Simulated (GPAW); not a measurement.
**Cost against accuracy in the optics of CdS (Greenockite)**

Aim: to see which settings the spectrum of CdS (Greenockite) depends on, and what each costs. The cell comes from an older database entry, whose edges can differ from later determinations, mostly by under a per cent.

Program: GPAW 26.7.0. Level of theory: DFT, LDA, plane-wave PAW (GPAW data sets), scalar-relativistic, RPA, optical limit. Results are calculated unless marked as measured.

The database entry behind the starting cell differs from later determinations by our own check (about 0.35 % long), so it need not match the best structure at ambient conditions.

**1. Set-up**

It takes space group P6_3mc (No. 186, hexagonal). The conventional cell has a = 4.150 Å, b = 4.150 Å, c = 6.737 Å, α = 90.00°, β = 90.00°, γ = 120.00°. Nearest to Cd lie 4 S at 2.53 to 2.54 Å. S has 4 Cd at 2.53 to 2.54 Å nearest. Farther neighbours and most contacts between anions are not listed.

**2. Ground state**

First the ground state: is it a metal or has it a gap?

This step: DFT, LDA, plane-wave PAW (GPAW data sets), scalar-relativistic, ground state (GPAW 26.7.0).

gs.py

```python
from ase import Atoms
from ase.dft.bandgap import bandgap
from gpaw import GPAW, PW, FermiDirac

atoms = Atoms(['Cd', 'Cd', 'S', 'S'],
              cell=[[4.150000000000, 0.000000000000, 0.000000000000],
                    [-2.075000000000, 3.594005425700, 0.000000000000],
                    [0.000000000000, 0.000000000000, 6.737000000000]],
              scaled_positions=[[0.666666666700, 0.333333333300, 0.500000000000],
                                [0.333333333300, 0.666666666700, 0.000000000000],
                                [0.666666666700, 0.333333333300, 0.875000000000],
                                [0.333333333300, 0.666666666700, 0.375000000000]],
              pbc=[True, True, True])
atoms.calc = GPAW(mode=PW(500), xc='LDA', kpts={'size': (6, 6, 4), 'gamma': True},
                  occupations=FermiDirac(0.05), maxiter=150, txt='gs.txt')
print('energy (eV)', atoms.get_potential_energy())
print('Fermi level (eV)', atoms.calc.get_fermi_level())
print('valence electrons', atoms.calc.get_number_of_electrons())
print('gap (eV)', bandgap(atoms.calc, output=None)[0])
print('direct gap (eV)', bandgap(atoms.calc, direct=True, output=None)[0])
atoms.calc.write('gs.gpw')
```

The run is started by

```bash
$ OMP_NUM_THREADS=1 python gs.py
```

Numbers of over 12 decimals in the logs are rounded to 6 here.

The log of the run:

```text
__  _  _
 | _ |_)|_||  |
 |__||  | ||/\| - 26.7.0

Versions:
  Python: 3.12.14
  ASE:    3.29.0
  Numpy:  2.5.5
  Scipy:  1.18.1
  Libxc:  7.0.0

Input parameters:
  mode=PW(ecut=500.0),
  kpts=MonkhorstPack(size=(6, 6, 4), gamma=True),
  maxiter=150,
  occupations=Occupations(name='fermi-dirac', width=0.05, fixmagmom=False),
  xc=XC(name='LDA')

Diagonalizing LCAO Hamiltonian
Converting LCAO to pw mode

            S

[...]
|         10 |        -3.960 |     2.000 |
|         11 |        -3.625 |     2.000 |
[...]
|         24 |        10.551 |     0.000 |
|         25 |        10.590 |     0.000 |

Gap: 0.894 eV
Transition (v -> c):
  (s=0, k=0, n=17, [0.00, 0.00, 0.00]) -> (s=0, k=0, n=18, [0.00, 0.00, 0.00])
No difference between direct/indirect transitions

--- standard output ---
energy (eV) -15.177318
Fermi level (eV) 3.663887
valence electrons 36.0
gap (eV) 0.894334
direct gap (eV) 0.894334
[key lines of the parts left out:]
Converged in 8 steps
Free energy:     -15.177320
dipole moment: (-0.000005, -0.000019, -19.087776)  # |e|*Ang
```

Run time: 46 s. Hardware: 1 thread of Arm Neoverse N1, shared host; peak memory 0.18 GiB.

Numbers from this step:

* energy: -15.18 eV
* Fermi energy: 3.664 eV
* gap on the k-mesh: 0.8943 eV
* direct gap on the mesh: 0.8943 eV
* electrons: 36

There is a gap, 0.89 eV on this mesh (points off the mesh can give less), so no carriers' term is needed.

**3. Bands for the response**

At the fixed density, many empty bands are solved on the mesh of the response, since the spectrum sums over them.

This step: DFT, LDA, plane-wave PAW (GPAW data sets), scalar-relativistic, bands at fixed density (GPAW 26.7.0).

nscf.py

```python
from ase.dft.bandgap import bandgap
from gpaw import GPAW, FermiDirac

calc = GPAW('gs.gpw').fixed_density(kpts={'size': (9, 9, 5), 'gamma': True}, nbands=96, convergence={'bands': 90},
                                    occupations=FermiDirac(0.001), txt='nscf.txt')
print('gap (eV)', bandgap(calc, output=None)[0])
print('direct gap (eV)', bandgap(calc, direct=True, output=None)[0])
print('top band over the Fermi level (eV)', min(calc.get_eigenvalues(kpt=k)[89] for k in range(len(calc.get_ibz_k_points()))) - calc.get_fermi_level())
calc.write('full.gpw', mode='all')
```

The run is started by

```bash
$ OMP_NUM_THREADS=1 python nscf.py
```

The log of the run:

```text
Diagonalizing LCAO Hamiltonian
Converting LCAO to pw mode
convergence criteria:
- Maximum integral of absolute [eigenst]ate change: 4e-08 eV^2 / valence electron
maximum number of iterations: 150

SCF iterations
|iter     |      energy | eigst |  dens |
|iter:   1||             | +3.83 |       |
|iter:   2||             | +2.64 |       |
|iter:   3||             | +1.68 |       |
[...]
|iter:  18||             | -6.99 |       |
|iter:  19||             | -7.27 |       |
|iter:  20||             | -7.49c|       |
SCF steps: 20
  __  _  _
 | _ |_)|_||  |
 |__||  | ||/\| - 26.7.0

Versions:
  Python: 3.12.14
  ASE:    3.29.0
  Numpy:  2.5.5
  Scipy:  1.18.1
  Libxc:  7.0.0

Input parameters:
  mode=PW(ecut=500.0),
  convergence={'bands': 90},
  gpts=array([24, 24, 35]),
  kpts=MonkhorstPack(size=(9, 9, 5), gamma=True),
  maxiter=150,
  nbands=96,
  occupations=Occupations(name='fermi-dirac', width=0.001, fixmagmom=False),
  parallel={},
  xc=XC(name='LDA')

--- standard output ---
gap (eV) 0.894334
direct gap (eV) 0.894334
top band over the Fermi level (eV) 40.276150
```

Wall time 13 min (1 thread); peak memory 0.4 GiB.

**4. Dielectric function, RPA**

Transitions between filled and empty bands, summed over the zone, give the optical response, so mesh, band count and broadening shape it.

The induced potential is part of this response.

This step: DFT, LDA, plane-wave PAW (GPAW data sets), scalar-relativistic, RPA, optical limit (GPAW 26.7.0).

df.py

```python
from gpaw.response.df import DielectricFunction

df = DielectricFunction('full.gpw', frequencies={'type': 'nonlinear', 'domega0': 0.03, 'omega2': 8},
                        ecut=50,
                        eta=0.15,
                        nbands=90,
                        txt='df.txt')
for direction in ['x', 'z']:
    df.get_dielectric_function(xc='RPA', direction=direction, filename=f'df_{direction}.csv')
```

The run is started by

```bash
$ OMP_NUM_THREADS=1 python df.py
```

The log of the run:

```text
Using integrator: PointIntegrator
NonLinearFrequencyDescriptor(from 0.000 to 56.140 eV, 480 points)
Nonperiodic BCs:  [False False False]
Using integrator: PointIntegrator
NonLinearFrequencyDescriptor(from 0.000 to 56.140 eV, 480 points)
Nonperiodic BCs:  [False False False]

Calculating chi0 body with:
    Ground state adapter containing:
    Number of spins: 1
    Number of kpoints: 405
    Number of irreducible kpoints: 50
    Number of completely occupied states: 18
    Number of partially occupied states: 18

    Linear response parametrization:
    q_c: [0.0, 0.0, 0.0]
[...]
Calculating chi0 optical extensions with:
    Ground state adapter containing:
    Number of spins: 1
    Number of kpoints: 405
    Number of irreducible kpoints: 50
    Number of completely occupied states: 18
    Number of partially occupied states: 18

    Linear response parametrization:
    Number of frequency points: 480
    Planewave cutoff: 50.0
    Number of bands: 90
    Number of planewaves: 97
    Broadening (eta): 0.15
Integrating chi0 head and wings.

Symmetries of q_c:
    Direct symmetries (Uq -> q): 6
    Indirect symmetries (TUq -> q): 6
In total 12 allowed symmetries.

50 groups of equivalent kpoints. 87.654321% reduction.

Integral kind: spectral function wings
```

The job ended after 99 s (1 thread; peak memory 0.47 GiB).

Numbers from this step:

| Property | Result |
| --- | --- |
| electronic dielectric constant ε∞, mean over x, y and z (by symmetry where fewer were run) | 6.737 |

The Im ε has structure finer than the step of the table below, so its rows give means over 0.25 eV, whole bins alone (the curve runs from 0 to 14.0 eV). Peaks (eV: height): E ∥ x 1.697: 2.62, 3.179: 3.93, 3.936: 6.45, 4.934: 6.31, 5.466: 5.60, 6.282: 5.76, 7.788: 5.45; E ∥ z 0.944: 2.42, 1.768: 3.28, 3.058: 3.44, 4.425: 8.99, 6.710: 5.82, 7.847: 6.10.

Sum at mesh points, not converged in k; values under the direct gap are tails of Lorentzian lines. Im ε against photon energy; means over each step:

```
photon energy (eV)  E ∥ x   E ∥ z
              0.25  0.112  0.0992
              0.50  0.350   0.291
              0.75   1.37    1.07
              1.00   1.70    1.95
              1.25  0.738   0.836
              1.50   1.24    1.12
              1.75   2.24    2.78
              2.00   1.40    1.52
              2.25   2.23    1.65
              2.50   1.82    1.99
              2.75   2.11    2.27
              3.00   2.99    3.16
              3.25   3.57    2.96
              3.50   2.77    2.20
              3.75   4.85    4.41
              4.00   6.04    5.25
              4.25   5.20    6.92
              4.50   5.41    8.36
              4.75   6.02    7.20
              5.00   5.87    6.08
              5.25   4.66    4.52
              5.50   5.21    4.63
              5.75   4.51    4.55
              6.00   4.94    4.19
              6.25   5.68    4.52
              6.50   5.59    5.18
              6.75   4.86    5.70
              7.00   4.56    4.89
              7.25   4.57    4.27
              7.50   4.60    4.41
              7.75   5.30    5.79
              8.00   4.81    5.41
              8.25   4.02    4.12
              8.50   3.40    3.44
              8.75   2.99    2.95
              9.00   2.71    2.53
              9.25   2.44    2.19
              9.50   2.09    2.03
              9.75   2.12    1.97
             10.00   1.98    2.07
             10.25   1.67    1.95
             10.50   1.51    1.58
             10.75   1.59    1.49
             11.00   1.58    1.60
             11.25   1.53    1.53
             11.50   1.37    1.23
             11.75   1.21   0.994
             12.00   1.08   0.941
             12.25   1.08   0.973
             12.50   1.04    1.02
             12.75  0.968   0.965
             13.00  0.881   0.962
             13.25  0.795   0.840
             13.50  0.793   0.827
             13.75  0.864   0.947
```

**5. Scissors of 0.4 eV**

The gap is opened by hand; the transitions move up and the static response falls.

Changes to df.py since step 4:

```diff
@@ -6,2 +6,3 @@
                         nbands=90,
+                        eshift=0.4,
                         txt='df.txt')
```

The run is started by

```bash
$ OMP_NUM_THREADS=1 python df.py
```

The log of the run:

```text
Using integrator: PointIntegrator
NonLinearFrequencyDescriptor(from 0.000 to 56.140 eV, 480 points)
Nonperiodic BCs:  [False False False]
Using integrator: PointIntegrator
NonLinearFrequencyDescriptor(from 0.000 to 56.140 eV, 480 points)
Nonperiodic BCs:  [False False False]

Calculating chi0 body with:
    Ground state adapter containing:
    Number of spins: 1
    Number of kpoints: 405
    Number of irreducible kpoints: 50
    Number of completely occupied states: 18
    Number of partially occupied states: 18

    Linear response parametrization:
    q_c: [0.0, 0.0, 0.0]
[...]
Calculating chi0 optical extensions with:
    Ground state adapter containing:
    Number of spins: 1
    Number of kpoints: 405
    Number of irreducible kpoints: 50
    Number of completely occupied states: 18
    Number of partially occupied states: 18

    Linear response parametrization:
    Number of frequency points: 480
    Planewave cutoff: 50.0
    Number of bands: 90
    Number of planewaves: 97
    Broadening (eta): 0.15
Integrating chi0 head and wings.

Symmetries of q_c:
    Direct symmetries (Uq -> q): 6
    Indirect symmetries (TUq -> q): 6
In total 12 allowed symmetries.

50 groups of equivalent kpoints. 87.654321% reduction.

Integral kind: spectral function wings
```

Elapsed: 1.8 min, on 1 thread; peak memory 0.47 GiB.

This step gave:

| Property | Result |
| --- | --- |
| electronic dielectric constant ε∞, mean over x, y and z (by symmetry where fewer were run) | 6.113 |

The Im ε, E ∥ x has structure finer than the step of the table below, so its rows give means over 0.25 eV, whole bins alone (the curve runs from 0 to 14.0 eV). Peaks (eV: height): base run 1.697: 2.62, 3.179: 3.93, 3.936: 6.45, 4.934: 6.31, 5.466: 5.60, 6.282: 5.76, 7.788: 5.45; scissors of 0.4 eV 2.095: 2.63, 3.594: 3.91, 4.334: 6.46, 5.318: 6.32, 5.867: 5.60, 6.710: 5.77, 8.147: 5.45.

The runs together, line E ∥ x. Im ε, E ∥ x against photon energy; means over each step:

```
photon energy (eV)  base run  scissors of 0.4 eV
              0.25     0.112              0.0440
              0.50     0.350               0.104
              0.75      1.37               0.221
              1.00      1.70               0.619
              1.25     0.738                1.95
              1.50      1.24                1.15
              1.75      2.24               0.778
              2.00      1.40                1.89
              2.25      2.23                1.82
              2.50      1.82                1.68
              2.75      2.11                2.17
              3.00      2.99                1.89
              3.25      3.57                2.32
              3.50      2.77                3.53
              3.75      4.85                3.14
              4.00      6.04                3.24
              4.25      5.20                5.83
              4.50      5.41                5.67
              4.75      6.02                5.12
              5.00      5.87                5.68
              5.25      4.66                6.21
              5.50      5.21                5.20
              5.75      4.51                5.03
              6.00      4.94                4.81
              6.25      5.68                4.66
              6.50      5.59                5.29
              6.75      4.86                5.72
              7.00      4.56                5.39
              7.25      4.57                4.64
              7.50      4.60                4.57
              7.75      5.30                4.55
              8.00      4.81                4.88
              8.25      4.02                5.28
              8.50      3.40                4.51
              8.75      2.99                3.72
              9.00      2.71                3.29
              9.25      2.44                2.82
              9.50      2.09                2.65
              9.75      2.12                2.30
             10.00      1.98                2.08
             10.25      1.67                2.10
             10.50      1.51                1.87
             10.75      1.59                1.59
             11.00      1.58                1.54
             11.25      1.53                1.60
             11.50      1.37                1.58
             11.75      1.21                1.48
             12.00      1.08                1.32
             12.25      1.08                1.13
             12.50      1.04                1.09
             12.75     0.968                1.07
             13.00     0.881                1.02
             13.25     0.795               0.941
             13.50     0.793               0.844
             13.75     0.864               0.791
```

ε∞ goes from 6.74 to 6.11, at about the same cost with the bands' step included (this step alone took 1.8 min, against 99 s).

**6. Scissors of 0.8 eV**

Changes to df.py since step 5:

```diff
@@ -6,3 +6,3 @@
                         nbands=90,
-                        eshift=0.4,
+                        eshift=0.8,
                         txt='df.txt')
```

The run is started by

```bash
$ OMP_NUM_THREADS=1 python df.py
```

The log of the run:

```text
Using integrator: PointIntegrator
NonLinearFrequencyDescriptor(from 0.000 to 56.140 eV, 480 points)
Nonperiodic BCs:  [False False False]
Using integrator: PointIntegrator
NonLinearFrequencyDescriptor(from 0.000 to 56.140 eV, 480 points)
Nonperiodic BCs:  [False False False]

Calculating chi0 body with:
    Ground state adapter containing:
    Number of spins: 1
    Number of kpoints: 405
    Number of irreducible kpoints: 50
    Number of completely occupied states: 18
    Number of partially occupied states: 18

    Linear response parametrization:
    q_c: [0.0, 0.0, 0.0]
[...]
Calculating chi0 optical extensions with:
    Ground state adapter containing:
    Number of spins: 1
    Number of kpoints: 405
    Number of irreducible kpoints: 50
    Number of completely occupied states: 18
    Number of partially occupied states: 18

    Linear response parametrization:
    Number of frequency points: 480
    Planewave cutoff: 50.0
    Number of bands: 90
    Number of planewaves: 97
    Broadening (eta): 0.15
Integrating chi0 head and wings.

Symmetries of q_c:
    Direct symmetries (Uq -> q): 6
    Indirect symmetries (TUq -> q): 6
In total 12 allowed symmetries.

50 groups of equivalent kpoints. 87.654321% reduction.

Integral kind: spectral function wings
```

Wall time 1.8 min (1 thread); peak memory 0.47 GiB.

Read-outs, printed or worked out from the files:

* electronic dielectric constant ε∞, mean over x, y and z (by symmetry where fewer were run): 5.663
* main peak of Im epsilon, first axis: 4.739 eV

The Im ε, E ∥ x has structure finer than the step of the table below, so its rows give means over 0.5 eV, whole bins alone (the curve runs from 0 to 14.0 eV). Peaks (eV: height): base run 1.70: 2.62, 3.18: 3.93, 3.94: 6.45, 4.93: 6.31, 5.47: 5.60, 6.28: 5.76, 7.79: 5.45; scissors of 0.8 eV 2.51: 2.65, 3.98: 3.95, 4.75: 6.47, 5.71: 6.34, 6.28: 5.57, 7.10: 5.78, 8.58: 5.49.

The runs together, line E ∥ x. Im ε, E ∥ x against photon energy; means over each step:

```
photon energy (eV)  base run  scissors of 0.8 eV
               0.5     0.435              0.0536
               1.0      1.50               0.171
               1.5      1.41                1.21
               2.0      1.73                1.03
               2.5      2.01                1.85
               3.0      3.00                1.91
               3.5      3.23                2.06
               4.0      5.76                3.35
               4.5      5.43                4.36
               5.0      5.61                5.47
               5.5      4.91                5.91
               6.0      5.03                5.16
               6.5      5.50                4.78
               7.0      4.58                5.47
               7.5      4.74                5.08
               8.0      4.81                4.57
               8.5      3.43                5.07
               9.0      2.69                4.21
               9.5      2.16                3.11
              10.0      1.95                2.52
              10.5      1.55                2.11
              11.0      1.58                1.77
              11.5      1.38                1.58
              12.0      1.10                1.55
              12.5      1.04                1.25
              13.0     0.878                1.09
              13.5     0.803               0.994
```

ε∞ goes from 6.74 to 5.66, at about the same cost with the bands' step included (this step alone took 1.8 min, against 99 s).

(Part 1 of 2 ends here.)

[Machine, clock and banner lines and Python warnings are left out of the logs.]

[Logs are printed without paths, hosts, clocks, repeated set-up lines and the standing remarks that a program may print on its own settings, such as how far it seeks lower states.]

[Hosts, paths, dates, database ids (printed as entryN), source tags and the programs' standing remarks are cut or masked in the printed files.]
